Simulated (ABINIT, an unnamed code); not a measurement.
# How the form of the self-energy moves the gap of BaS (Fm-3m), part 2 of 2

Wanted: the gap of BaS (Fm-3m) under several approximations, with cost.

ABINIT 10.8.3.22 (patched build); LDA and many-body steps on it, plane waves. Known limits of the many-body steps: not at the basis limit; no spin-orbit coupling.

So far. Step 5 (G0W0, Engel-Farid plasmon pole): Against G0W0 in ABINIT (4×4×4 mesh, 51 bands, screening to 114.3 eV, Godby-Needs plasmon pole), the gap moves by +0.028 eV. Step 6 (G0W0, Hybertsen-Louie plasmon pole): Against G0W0 in ABINIT (4×4×4 mesh, 51 bands, screening to 114.3 eV, Godby-Needs plasmon pole), the gap moves by +0.006 eV.

### Step 7. One-shot COHSEX

This step: one-shot COHSEX on LDA, plane waves, norm-conserving pseudopotentials.

Contents of run.abi:

```
acell 3*1.0 Angstrom
rprim 
  0.000000000000 3.193750000000 3.193750000000
  3.193750000000 0.000000000000 3.193750000000
  3.193750000000 3.193750000000 0.000000000000
ntypat 2
znucl 56 16
natom 2
typat 1 2
xred 
  0.000000000000 0.000000000000 0.000000000000
  0.500000000000 0.500000000000 0.500000000000
pp_dirpath "pseudos"
pseudos "Ba.upf, S.upf"
ecut 21
ngkpt 4 4 4
nshiftk 1
shiftk 0 0 0
kptopt 1
chksymbreak 0
istwfk *1
occopt 1
irdwfk 1
optdriver 4
nband 51
gwcalctyp 7
ecutsigx 21
symsigma 1
nkptgw 2
kptgw 
  0.0000000000 0.0000000000 0.0000000000
  0.5000000000 0.5000000000 0.0000000000
bdgw 
  6 12
  7 10
ecuteps 4.2
irdscr 1
indata_prefix "in"
outdata_prefix "out"
tmpdata_prefix "tmp"
```

Command:

```console
$ abinit run.abi > log
```

Numbers of over 12 decimals in the logs are rounded to 6 here.

The program printed:

```text
.Version 10.8.3.22 of ABINIT. v10.8.2 released Aug 2026.

 Symmetries : space group Fm -3 m (#225); Bravais cF (face-center cubic)
[... echo of the input left out ...]
== DATASET  1 ==================================================================
-   mpi_nproc: 1, omp_nthreads: -1 (-1 if OMP is not activated)

--- !DatasetInfo
iteration_state: {dtset: 1, }
dimensions: {natom: 2, nkpt: 8, mband: 51, nsppol: 1, nspinor: 1, nspden: 1, mpw: 2085, }
cutoff_energies: {ecut:  21.0, pawecutdg:  -1.0, }
[...]
Band     E0 <VxcDFT>   SigX SigC(E0)      Z dSigC/dE  Sig(E)    E-E0       E
[...]
9   5.444  -8.311  -4.177  -4.483   1.000   0.000  -8.660  -0.349   5.096
       10   9.358 -10.044  -4.958  -5.262   1.000   0.000 -10.220  -0.176   9.182

== END DATASET(S) ==============================================================
================================================================================

 -outvars: echo values of variables after computation  --------
           etotal      0.0000000000E+00
            nband          51
             nkpt           8
          spgroup         225
 [... the other variables as echoed above ...]

 Calculation completed.
```

Numbers from this step:

```
quasiparticle gap on the points computed              : 4.508 eV
starting gap on the mesh                              : 1.948 eV
k of the valence top                                  : 0, 0, 0
k of the conduction bottom                            : 0.5, 0.5, 0
least direct quasiparticle gap on the computed points : 4.637 eV
```

Against G0W0 in ABINIT (4×4×4 mesh, 51 bands, screening to 114.3 eV, Godby-Needs plasmon pole), the gap moves by +1.115 eV.

### Step 8. One-shot Hartree-Fock

This step: one-shot Hartree-Fock on LDA, plane waves, norm-conserving pseudopotentials.

Changes to run.abi since step 7:

```diff
@@ -24,4 +24,4 @@
 optdriver 4
-nband 51
-gwcalctyp 7
+nband 12
+gwcalctyp 5
 ecutsigx 21
@@ -35,4 +35,4 @@
   7 10
-ecuteps 4.2
-irdscr 1
+ixc_sigma 40
+fftgw 31
 indata_prefix "in"
```

Command:

```console
$ abinit run.abi > log
```

The program printed:

```text
.Version 10.8.3.22 of ABINIT. v10.8.2 released Aug 2026.

 Symmetries : space group Fm -3 m (#225); Bravais cF (face-center cubic)
[... echo of the input left out ...]
== DATASET  1 ==================================================================
-   mpi_nproc: 1, omp_nthreads: -1 (-1 if OMP is not activated)

--- !DatasetInfo
iteration_state: {dtset: 1, }
dimensions: {natom: 2, nkpt: 8, mband: 12, nsppol: 1, nspinor: 1, nspden: 1, mpw: 2085, }
cutoff_energies: {ecut:  21.0, pawecutdg:  -1.0, }
[...]
Band     E0 <VxcDFT>   SigX SigC(E0)      Z dSigC/dE  Sig(E)    E-E0       E
[...]
9   5.444  -8.311  -4.177   0.000   1.000   0.000  -4.177   4.134   9.579
       10   9.358 -10.044  -4.958   0.000   1.000   0.000  -4.958   5.087  14.444

== END DATASET(S) ==============================================================
================================================================================

 -outvars: echo values of variables after computation  --------
           etotal      0.0000000000E+00
            nband          12
             nkpt           8
          spgroup         225
 [... the other variables as echoed above ...]

 Calculation completed.
```

This step gave:

```
quasiparticle gap on the points computed              : 9.222 eV
starting gap on the mesh                              : 1.948 eV
k of the valence top                                  : 0, 0, 0
k of the conduction bottom                            : 0.5, 0.5, 0
least direct quasiparticle gap on the computed points : 9.409 eV
```

Against G0W0 in ABINIT (4×4×4 mesh, 51 bands, screening to 114.3 eV, Godby-Needs plasmon pole), the gap moves by +5.829 eV.

### Step 9. Screening, 4×4×4 mesh, 51 bands, screening to 114.3 eV

This step: RPA screening on LDA, plane waves, norm-conserving pseudopotentials.

Changes to run.abi since step 8:

```diff
@@ -23,16 +23,14 @@
 irdwfk 1
-optdriver 4
-nband 12
-gwcalctyp 5
-ecutsigx 21
-symsigma 1
-nkptgw 2
-kptgw 
-  0.0000000000 0.0000000000 0.0000000000
-  0.5000000000 0.5000000000 0.0000000000
-bdgw 
-  6 12
-  7 10
-ixc_sigma 40
-fftgw 31
+optdriver 3
+nband 51
+ecuteps 4.2
+inclvkb 2
+awtr 1
+symchi 1
+gwcalctyp 2
+nfreqre 16
+freqremax 40 eV
+nfreqim 8
+spmeth 1
+nomegasf 120
 indata_prefix "in"
```

Command:

```console
$ abinit run.abi > log
```

The program printed:

```text
.Version 10.8.3.22 of ABINIT. v10.8.2 released Aug 2026.

 Symmetries : space group Fm -3 m (#225); Bravais cF (face-center cubic)
[... echo of the input left out ...]
== DATASET  1 ==================================================================
-   mpi_nproc: 1, omp_nthreads: -1 (-1 if OMP is not activated)

--- !DatasetInfo
iteration_state: {dtset: 1, }
dimensions: {natom: 2, nkpt: 8, mband: 51, nsppol: 1, nspinor: 1, nspden: 1, mpw: 2085, }
cutoff_energies: {ecut:  21.0, pawecutdg:  -1.0, }
electrons: {nelect:   1.60000000E+01, charge:   0.00000000E+00, occopt:   1.00000000E+00, tsmear:   1.00000000E-02, }

 SCREENING: Calculation of the susceptibility and dielectric matrices

 Based on a program developped by R.W. Godby, V. Olevano, G. Onida, and L. Reining.
 Incorporated in ABINIT by V. Olevano, G.-M. Rignanese, and M. Torrent.
.Using double precision arithmetic ; gwpc =  8

[... cell and pseudopotentials left out ...]
--------------------------------------------------------------------------------

 ==== K-mesh for the wavefunctions ====
 Number of points in the irreducible wedge :     8
[... list of points left out ...]
 Together with 48 symmetry operations and time-reversal symmetry
 yields    64 points in the full Brillouin Zone.

 ==== Q-mesh for the screening function ====
 Number of points in the irreducible wedge :     8
[... list of points left out ...]
 Together with 48 symmetry operations and time-reversal symmetry
 yields    64 points in the full Brillouin Zone.

 setmesh: FFT mesh size selected  =    25x   25x   25
          total number of points  =        15625

 vcoul_init : cutoff-mode = AUXILIARY_FUNCTION
 q-points for optical limit:   1
     1)      0.000010    0.000020    0.000030

- screening: taking advantage of time-reversal symmetry
- Maximum band index for partially occupied states nbvw = 8
- Remaining bands to be divided among processors   nbcw = 43
- Number of bands treated by each node ~43

 Number of electrons calculated from density =   16.0000; Expected =   16.0000
 average of density, n =  0.036391
 r_s =    1.8720
 omega_plasma =   18.4014 [eV]

 calculating chi0 at frequencies [eV] :
  1    0.000000E+00    0.000000E+00
  2    2.666667E+00    0.000000E+00
  3    5.333333E+00    0.000000E+00
[...]
23    0.000000E+00    4.686517E+01
 24    0.000000E+00    6.598667E+01

--------------------------------------------------------------------------------
  q-point number  1        q = ( 0.000000, 0.000000, 0.000000) [r.l.u.]
--------------------------------------------------------------------------------
[... chi0 elements left out ...]
  [... further frequencies ...]

 No. of calculated frequencies >  15, stop printing
 For q-point:  0.000010 0.000020 0.000030
  dielectric constant =   5.1257
  dielectric constant without local fields =   6.0224

  Average fulfillment of the sum rule on Im[epsilon] for q-point    1 :     67.69  [%]
[... wings left out ...]
  q-point number  2        q = ( 0.250000, 0.000000, 0.000000) [r.l.u.]
--------------------------------------------------------------------------------
[... chi0 elements left out ...]
  [... further frequencies ...]

 No. of calculated frequencies >  15, stop printing
  Average fulfillment of the sum rule on Im[epsilon] for q-point    2 :     86.51  [%]

 [... 6 further q-points ...]
```

Numbers from this step:

```
ε∞ with local fields, on this mesh, along the program's q direction : 5.126
the same without local fields                                       : 6.022
plasma frequency                                                    : 18.40 eV
plane waves in the screening matrix                                 : 169
```

### Step 10. G0W0, contour deformation

This step: G0W0 on LDA, plane waves, norm-conserving pseudopotentials.

Changes to run.abi since step 9:

```diff
@@ -23,14 +23,16 @@
 irdwfk 1
-optdriver 3
+optdriver 4
 nband 51
+gwcalctyp 2
+ecutsigx 21
+symsigma 1
+nkptgw 2
+kptgw 
+  0.0000000000 0.0000000000 0.0000000000
+  0.5000000000 0.5000000000 0.0000000000
+bdgw 
+  6 12
+  7 10
 ecuteps 4.2
-inclvkb 2
-awtr 1
-symchi 1
-gwcalctyp 2
-nfreqre 16
-freqremax 40 eV
-nfreqim 8
-spmeth 1
-nomegasf 120
+irdscr 1
 indata_prefix "in"
```

Command:

```console
$ abinit run.abi > log
```

The program printed:

```text
.Version 10.8.3.22 of ABINIT. v10.8.2 released Aug 2026.

 Symmetries : space group Fm -3 m (#225); Bravais cF (face-center cubic)
[... echo of the input left out ...]
== DATASET  1 ==================================================================
-   mpi_nproc: 1, omp_nthreads: -1 (-1 if OMP is not activated)

--- !DatasetInfo
iteration_state: {dtset: 1, }
dimensions: {natom: 2, nkpt: 8, mband: 51, nsppol: 1, nspinor: 1, nspden: 1, mpw: 2085, }
cutoff_energies: {ecut:  21.0, pawecutdg:  -1.0, }
[...]
Band     E0 <VxcDFT>   SigX SigC(E0)      Z dSigC/dE  Sig(E)    E-E0       E
[...]
10   9.358 -10.044  -4.958  -3.700   0.785  -0.274  -8.956   1.088  10.446
       10   0.000   0.000   0.000  -0.002   0.000   0.000  -0.002  -0.002  -0.002

== END DATASET(S) ==============================================================
================================================================================

 -outvars: echo values of variables after computation  --------
           etotal      0.0000000000E+00
            nband          51
             nkpt           8
          spgroup         225
 [... the other variables as echoed above ...]

 Calculation completed.
```

This step gave:

```
G0W0 gap on the points computed              : 3.356 eV
starting gap on the mesh                     : 1.948 eV
k of the valence top                         : 0, 0, 0
k of the conduction bottom                   : 0.5, 0.5, 0
least direct G0W0 gap on the computed points : 3.504 eV
```

Against G0W0 in ABINIT (4×4×4 mesh, 51 bands, screening to 114.3 eV, Godby-Needs plasmon pole), the gap moves by −0.037 eV.

### Step 11. Side by side

```csv
run,mesh,bands,screening cutoff (eV),DFT gap (eV),gap on the mesh (eV),direct (eV),ε∞ used
"G0W0, Godby-Needs plasmon pole",4×4×4,51,114.3,1.948,3.393,3.539,5.11
"G0W0, Engel-Farid plasmon pole",4×4×4,51,114.3,1.948,3.421,3.571,5.11
"G0W0, Hybertsen-Louie plasmon pole",4×4×4,51,114.3,1.948,3.399,3.541,5.11
one-shot COHSEX,4×4×4,51,114.3,1.948,4.508,4.637,5.11
one-shot Hartree-Fock,4×4×4,-,-,1.948,9.222,9.409,-
"G0W0, contour deformation",4×4×4,51,114.3,1.948,3.356,3.504,5.13
```

### Step 12. Summary of results

| Item | Value |
| --- | --- |
| G0W0, Godby-Needs plasmon pole | 3.393 eV |
| G0W0, Engel-Farid plasmon pole | 3.421 eV |
| G0W0, Hybertsen-Louie plasmon pole | 3.399 eV |
| one-shot COHSEX | 4.508 eV |
| one-shot Hartree-Fock | 9.222 eV |
| G0W0, contour deformation | 3.356 eV |
| known limits | not at the basis limit; no spin-orbit coupling |

What this shows: G0W0, Engel-Farid plasmon pole: +0.028 eV against G0W0, Godby-Needs plasmon pole. G0W0, Hybertsen-Louie plasmon pole: +0.006 eV against G0W0, Godby-Needs plasmon pole. One-shot COHSEX: +1.115 eV against G0W0, Godby-Needs plasmon pole. One-shot Hartree-Fock: +5.829 eV against G0W0, Godby-Needs plasmon pole. G0W0, contour deformation: −0.037 eV against G0W0, Godby-Needs plasmon pole. Bare exchange alone opens the gap to 9.22 eV; against G0W0, correlation takes back 5.83 eV. Static COHSEX lies above G0W0: it lacks the factor Z and overstates the Coulomb hole of the filled states. Bands and cutoff are finite, so the gap is not at the basis limit. The miss can reach some tenths of an eV and take either sign; the mesh is an error of its own. In the G0W0 runs levels were corrected at 2 k points alone, so a gap called «on the mesh» is the least over those, and an edge elsewhere would be missed. The many-body steps are scalar-relativistic: spin-orbit coupling is not in them.

[Paths, hosts, dates, memory and timing lines, banners, echoed tables and standing remarks are left out of the program output.]

[Logs are printed without paths, hosts, clocks, repeated set-up lines and the standing remarks that a program may print on its own settings, such as how far it seeks lower states.]

[Runs of the session that timed out or met a known fault of the program may be left out.]

[Hosts, paths, dates, database ids (printed as entryN), source tags and the programs' standing remarks are cut or masked in the printed files.]

[G0W0 gaps are taken among the corrected bands and points alone; a level outside them can change the order at an edge.]

[Where the unnamed code stands beside ABINIT at settings called matched, ABINIT's density can come from a denser mesh and the files from another edition; pairs whose starting gaps differed by over 0.03 eV were left out, so agreement reads better than it is.]
